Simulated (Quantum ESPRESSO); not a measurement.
# AlAs (F-43m): phonons against volume, part 3 of 8

Which modes of AlAs drive its thermal expansion?

What experiment has found for this phase:
- heat capacity C_P per formula unit 45.8 J/mol/K and bulk modulus 77 GPa near room temperature (given in “High-Throughput Prediction of Finite-Temperature Properties using the Quasi-Harmonic Approximation”, 2016, arXiv:1603.06924)

Quantum ESPRESSO 7.5; DFT PBE, scalar-relativistic, plane waves, GBRV ultrasoft pseudopotentials.

So far. Step 2 (Probe on a coarse mesh): The start is under 2.8 GPa at this level and looks like an insulator or semiconductor on this mesh. Step 3 (Relaxation): After the last step pw.x solved the final cell once more on a basis chosen for it, which moves the energy without moving the atoms.

### 4. Ground state at this cell

A tight ground state at this cell gives the energy of this member; its pressure is the stress at this cutoff, which can carry an offset from the finite basis.

Input file scf.in:

```
&control
   calculation = 'scf'
   prefix = 'x'
   outdir = './tmp'
   pseudo_dir = './pseudo'
   tprnfor = .true.
   tstress = .true.
/
&system
   ibrav = 0
   nat = 2
   ntyp = 2
   ecutwfc = 40.0
   ecutrho = 240.0
   occupations = 'fixed'
   nbnd = 6
/
&electrons
   conv_thr = 1.0d-12
   mixing_beta = 0.7
   electron_maxstep = 100
/
ATOMIC_SPECIES
 Al     26.9815  Al.upf
 As     74.9216  As.upf
CELL_PARAMETERS angstrom
     0.000000000    2.866789074    2.866789074
     2.866789074    0.000000000    2.866789074
     2.866789074    2.866789074    0.000000000
ATOMIC_POSITIONS crystal
 Al     0.000000000   0.000000000   0.000000000
 As     0.250000000   0.250000000   0.250000000
K_POINTS automatic
 8 8 8 0 0 0
```

On the command line:

```
OMP_NUM_THREADS=1 mpirun -n 4 pw.x -nk 4 -in scf.in > scf.out
```

What it wrote:

```text
[banner, memory and clock lines left out]
Program PWSCF v.7.5

     Message from routine setup:
     using ibrav=0 with symmetry is DISCOURAGED, use correct ibrav instead

     G-vector sticks info

     bravais-lattice index     =            0
     lattice parameter (alat)  =       7.6614  a.u.
     unit-cell volume          =     317.9903 (a.u.)^3
     number of atoms/cell      =            2
     number of atomic types    =            2
     number of electrons       =         8.00
     number of Kohn-Sham states=            6
     kinetic-energy cutoff     =      40.0000  Ry
     charge density cutoff     =     240.0000  Ry
     scf convergence threshold =      1.0E-12
     mixing beta               =       0.7000
     number of iterations used =            8  plain     mixing
     Exchange-correlation= SLA  PW   PBE  PBE
                           (   1   4   3   4   0   0   0)

     celldm(1)=   7.661426  celldm(2)=   0.000000  celldm(3)=   0.000000
     celldm(4)=   0.000000  celldm(5)=   0.000000  celldm(6)=   0.000000

     crystal axes: (cart. coord. in units of alat)
               a(1) = (   0.000000   0.707107   0.707107 )
               a(2) = (   0.707107   0.000000   0.707107 )
               a(3) = (   0.707107   0.707107   0.000000 )

     reciprocal axes: (cart. coord. in units 2 pi/alat)
               b(1) = ( -0.707107  0.707107  0.707107 )
               b(2) = (  0.707107 -0.707107  0.707107 )
               b(3) = (  0.707107  0.707107 -0.707107 )

     PseudoPot. # 1 for Al read from file:
     ./pseudo/Al.upf
     Pseudo is Ultrasoft + core correction, Zval =  3.0
     Using radial grid of  893 points,  3 beta functions with:
                l(1) =   0
                l(2) =   1
                l(3) =   2
     Q(r) pseudized with  8 coefficients,  rinner =    0.900   0.900   0.900
                                                       0.900   0.900

     PseudoPot. # 2 for As read from file:
     ./pseudo/As.upf
     Pseudo is Ultrasoft + core correction, Zval =  5.0
     Using radial grid of  875 points,  6 beta functions with:
                l(1) =   0
                l(2) =   0
                l(3) =   1
                l(4) =   1
                l(5) =   2
                l(6) =   2
     Q(r) pseudized with  8 coefficients,  rinner =    1.300   1.300   1.300
                                                       1.300   1.300

     atomic species   valence    mass     pseudopotential
     Al                3.00    26.98150     Al( 1.00)
     As                5.00    74.92160     As( 1.00)

     24 Sym. Ops. (no inversion) found

   Cartesian axes

     site n.     atom                  positions (alat units)
         1        Al     tau(   1) = (   0.0000000   0.0000000   0.0000000  )
         2        As     tau(   2) = (   0.3535534   0.3535534   0.3535534  )

     number of k points=    29
                       cart. coord. in units 2pi/alat
        k(    1) = (   0.0000000   0.0000000   0.0000000), wk =   0.0039062
        k(    2) = (   0.0883883   0.0883883  -0.0883883), wk =   0.0312500
        k(    3) = (   0.1767767   0.1767767  -0.1767767), wk =   0.0312500
        k(    4) = (   0.2651650   0.2651650  -0.2651650), wk =   0.0312500
        k(    5) = (  -0.3535534  -0.3535534   0.3535534), wk =   0.0156250
        k(    6) = (   0.1767767   0.0000000   0.0000000), wk =   0.0234375
        k(    7) = (   0.2651650   0.0883883  -0.0883883), wk =   0.0937500
        k(    8) = (   0.3535534   0.1767767  -0.1767767), wk =   0.0937500
        k(    9) = (  -0.2651650  -0.4419417   0.4419417), wk =   0.0937500
        k(   10) = (  -0.1767767  -0.3535534   0.3535534), wk =   0.0937500
        k(   11) = (  -0.0883883  -0.2651650   0.2651650), wk =   0.0937500
        k(   12) = (   0.0000000  -0.1767767   0.1767767), wk =   0.0468750
        k(   13) = (   0.3535534   0.0000000   0.0000000), wk =   0.0234375
        k(   14) = (   0.4419417   0.0883883  -0.0883883), wk =   0.0937500
        k(   15) = (  -0.1767767  -0.5303301   0.5303301), wk =   0.0937500
        k(   16) = (  -0.0883883  -0.4419417   0.4419417), wk =   0.0937500
[...]
k(   22) = (   0.3535534   0.1767767   0.0000000), wk =   0.0937500
        k(   23) = (  -0.2651650  -0.4419417   0.6187184), wk =   0.1875000
        k(   24) = (  -0.1767767  -0.3535534   0.5303301), wk =   0.0937500
        k(   25) = (  -0.1767767  -0.5303301   0.7071068), wk =   0.0937500
        k(   26) = (  -0.0883883  -0.4419417   0.6187184), wk =   0.1875000
        k(   27) = (   0.0000000  -0.3535534   0.5303301), wk =   0.0937500
        k(   28) = (  -0.7071068   0.1767767  -0.0000000), wk =   0.0468750
        k(   29) = (  -0.7071068   0.3535534   0.0000000), wk =   0.0234375

     Dense  grid:    19891 G-vectors     FFT dimensions: (  40,  40,  40)

     Smooth grid:    10969 G-vectors     FFT dimensions: (  32,  32,  32)

     Initial potential from superposition of free atoms

     starting charge       7.9973, renormalised to       8.0000
     Starting wfcs are    8 randomized atomic wfcs

     per-process dynamical memory:    21.2 Mb

     Self-consistent Calculation

     iteration #  1     ecut=    40.00 Ry     beta= 0.70
     Davidson diagonalization with overlap
     ethr =  1.00E-02,  avg # of iterations =  2.9

     Threshold (ethr) on eigenvalues was too large:
     Diagonalizing with lowered threshold

     Davidson diagonalization with overlap
     ethr =  7.89E-04,  avg # of iterations =  1.1

     total energy              =     -47.03906355 Ry
     estimated scf accuracy    <       0.06411868 Ry

     iteration #  2     ecut=    40.00 Ry     beta= 0.70
     Davidson diagonalization with overlap
     ethr =  8.01E-04,  avg # of iterations =  2.0

     total energy              =     -47.04986406 Ry
     estimated scf accuracy    <       0.00810042 Ry

     iteration #  3     ecut=    40.00 Ry     beta= 0.70
     Davidson diagonalization with overlap
     ethr =  1.01E-04,  avg # of iterations =  2.6

     total energy              =     -47.05126461 Ry
     estimated scf accuracy    <       0.00037323 Ry

     iteration #  4     ecut=    40.00 Ry     beta= 0.70
     Davidson diagonalization with overlap
     ethr =  4.67E-06,  avg # of iterations =  4.2

     total energy              =     -47.05128711 Ry
     estimated scf accuracy    <       0.00002961 Ry

     iteration #  5     ecut=    40.00 Ry     beta= 0.70
     Davidson diagonalization with overlap
     ethr =  3.70E-07,  avg # of iterations =  2.6

     total energy              =     -47.05129727 Ry
     estimated scf accuracy    <       0.00000045 Ry

     iteration #  6     ecut=    40.00 Ry     beta= 0.70
     Davidson diagonalization with overlap
     ethr =  5.66E-09,  avg # of iterations =  6.6

     total energy              =     -47.05129942 Ry
     estimated scf accuracy    <       0.00000004 Ry

     iteration #  7     ecut=    40.00 Ry     beta= 0.70
     Davidson diagonalization with overlap
     ethr =  5.47E-10,  avg # of iterations =  3.0

     total energy              =     -47.05129940 Ry
     estimated scf accuracy    <       0.00000005 Ry

     iteration #  8     ecut=    40.00 Ry     beta= 0.70
     Davidson diagonalization with overlap
     ethr =  5.47E-10,  avg # of iterations =  1.0

     total energy              =     -47.05129941 Ry
     estimated scf accuracy    <          7.9E-10 Ry

     iteration #  9     ecut=    40.00 Ry     beta= 0.70
     Davidson diagonalization with overlap
     ethr =  9.92E-12,  avg # of iterations =  4.3

     total energy              =     -47.05129941 Ry
     estimated scf accuracy    <          4.6E-10 Ry

     iteration # 10     ecut=    40.00 Ry     beta= 0.70
     Davidson diagonalization with overlap
     ethr =  5.79E-12,  avg # of iterations =  2.0

     total energy              =     -47.05129941 Ry
     estimated scf accuracy    <          1.8E-10 Ry

     iteration # 11     ecut=    40.00 Ry     beta= 0.70
     Davidson diagonalization with overlap
     ethr =  2.27E-12,  avg # of iterations =  2.0

     total energy              =     -47.05129941 Ry
     estimated scf accuracy    <          3.0E-11 Ry

     iteration # 12     ecut=    40.00 Ry     beta= 0.70
     Davidson diagonalization with overlap
     ethr =  3.70E-13,  avg # of iterations =  4.1

     End of self-consistent calculation

          k = 0.0000 0.0000 0.0000 (  1363 PWs)   bands (ev):

    -7.1539   4.5237   4.5237   4.5237   6.2586   8.7323

          k = 0.0884 0.0884-0.0884 (  1366 PWs)   bands (ev):

    -7.0081   3.0916   4.3667   4.3667   7.0647   9.0079

          k = 0.1768 0.1768-0.1768 (  1363 PWs)   bands (ev):

    -6.6052   1.1914   4.0562   4.0562   6.9573   9.3558

          k = 0.2652 0.2652-0.2652 (  1371 PWs)   bands (ev):

    -6.0885  -0.2968   3.8078   3.8078   6.6308   9.2736

          k =-0.3536-0.3536 0.3536 (  1380 PWs)   bands (ev):

    -5.8158  -0.9022   3.7174   3.7174   6.5049   9.1696

          k = 0.1768 0.0000 0.0000 (  1355 PWs)   bands (ev):

    -6.9592   3.1152   4.0428   4.0428   7.7008   8.1100

          k = 0.2652 0.0884-0.0884 (  1352 PWs)   bands (ev):

    -6.6397   1.6675   3.6689   3.6966   7.7532   8.4860

          k = 0.3536 0.1768-0.1768 (  1354 PWs)   bands (ev):

    -6.1476   0.1588   3.2322   3.4511   7.4568   8.9787

          k =-0.2652-0.4419 0.4419 (  1362 PWs)   bands (ev):

    -5.7577  -0.7300   2.8652   3.4589   7.3100   8.9478

          k =-0.1768-0.3536 0.3536 (  1363 PWs)   bands (ev):

    -5.8523  -0.5289   2.7332   3.6820   7.3954   9.1022

          k =-0.0884-0.2652 0.2652 (  1356 PWs)   bands (ev):

    -6.3228   0.6220   2.9089   4.0421   7.6668   9.4888

          k = 0.0000-0.1768 0.1768 (  1365 PWs)   bands (ev):

    -6.7753   2.0870   3.5052   4.3587   7.7267   8.8847

          k = 0.3536 0.0000 0.0000 (  1355 PWs)   bands (ev):

    -6.4157   1.3253   3.2261   3.2261   7.0842   8.1961

          k = 0.4419 0.0884-0.0884 (  1358 PWs)   bands (ev):

    -6.0008   0.3483   2.6272   2.9623   7.0321   8.2210

          k =-0.1768-0.5303 0.5303 (  1359 PWs)   bands (ev):

    -5.5969  -0.4247   1.8866   2.9591   7.0734   9.5740

          k =-0.0884-0.4419 0.4419 (  1354 PWs)   bands (ev):

    -5.5397  -0.4976   1.4887   3.2145   7.3432  10.2462

          k = 0.0000-0.3536 0.3536 (  1360 PWs)   bands (ev):

[...]
k = 0.5303-0.0000 0.0000 (  1359 PWs)   bands (ev):

[...]
k =-0.0884-0.6187 0.6187 (  1352 PWs)   bands (ev):

[...]
k = 0.0000-0.5303 0.5303 (  1350 PWs)   bands (ev):

[...]
k =-0.7071 0.0000 0.0000 (  1362 PWs)   bands (ev):

[...]
k = 0.3536 0.1768 0.0000 (  1359 PWs)   bands (ev):

[...]
k =-0.2652-0.4419 0.6187 (  1355 PWs)   bands (ev):

[...]
k =-0.1768-0.3536 0.5303 (  1374 PWs)   bands (ev):

[...]
k =-0.1768-0.5303 0.7071 (  1353 PWs)   bands (ev):

    -5.6242  -0.2156   2.0586   2.5581   7.3311   8.1661

          k =-0.0884-0.4419 0.6187 (  1364 PWs)   bands (ev):

    -5.3705  -0.4954   1.4420   2.4012   7.7194   9.5259

          k = 0.0000-0.3536 0.5303 (  1357 PWs)   bands (ev):

    -5.4615  -0.3809   1.3043   2.7045   8.1488   9.6979

          k =-0.7071 0.1768-0.0000 (  1358 PWs)   bands (ev):

    -5.2852  -0.6599   1.9293   2.0762   7.0417   7.8616

          k =-0.7071 0.3536 0.0000 (  1348 PWs)   bands (ev):

    -5.2707  -0.4863   1.4779   1.8067   8.8447   9.9443

     highest occupied, lowest unoccupied level (ev):     4.5237    6.0181

!    total energy              =     -47.05129941 Ry
     estimated scf accuracy    <          7.2E-13 Ry

     The total energy is the sum of the following terms:
     one-electron contribution =       3.73208817 Ry
     hartree contribution      =       1.68211267 Ry
     xc contribution           =     -35.85773131 Ry
     ewald contribution        =     -16.60776894 Ry

     convergence has been achieved in  12 iterations

     Forces acting on atoms (cartesian axes, Ry/au):

     atom    1 type  1   force =    -0.00000000   -0.00000000    0.00000000
     atom    2 type  2   force =     0.00000000    0.00000000    0.00000000

     Total force =     0.000000     Total SCF correction =     0.000000

     Computing stress (Cartesian axis) and pressure

          total   stress  (Ry/bohr**3)                   (kbar)     P=        0.04
   0.00000029  -0.00000000  -0.00000000            0.04       -0.00       -0.00
  -0.00000000   0.00000029  -0.00000000           -0.00        0.04       -0.00
  -0.00000000  -0.00000000   0.00000029           -0.00       -0.00        0.04

     XML data file, charge density, pseudopotentials, collected wavefunctions
```

It took 3.1 s on 4 MPI ranks of Intel Xeon 6975P-C (Granite Rapids), shared host; 11 s of CPU time.

On a basis chosen for the relaxed cell the pressure is 0.004 GPa, small enough for phonons.

[end of part 3 of 8]

[Logs are printed without paths, hosts, clocks, repeated set-up lines and the standing remarks that a program may print on its own settings, such as how far it seeks lower states.]

[Hosts, paths, dates, database ids (printed as entryN), source tags and the programs' standing remarks are cut or masked in the printed files.]

[A step with changed settings may run another functional than the one named; its input shows which.]

[Of the runs on displaced cells, only some may be shown.]
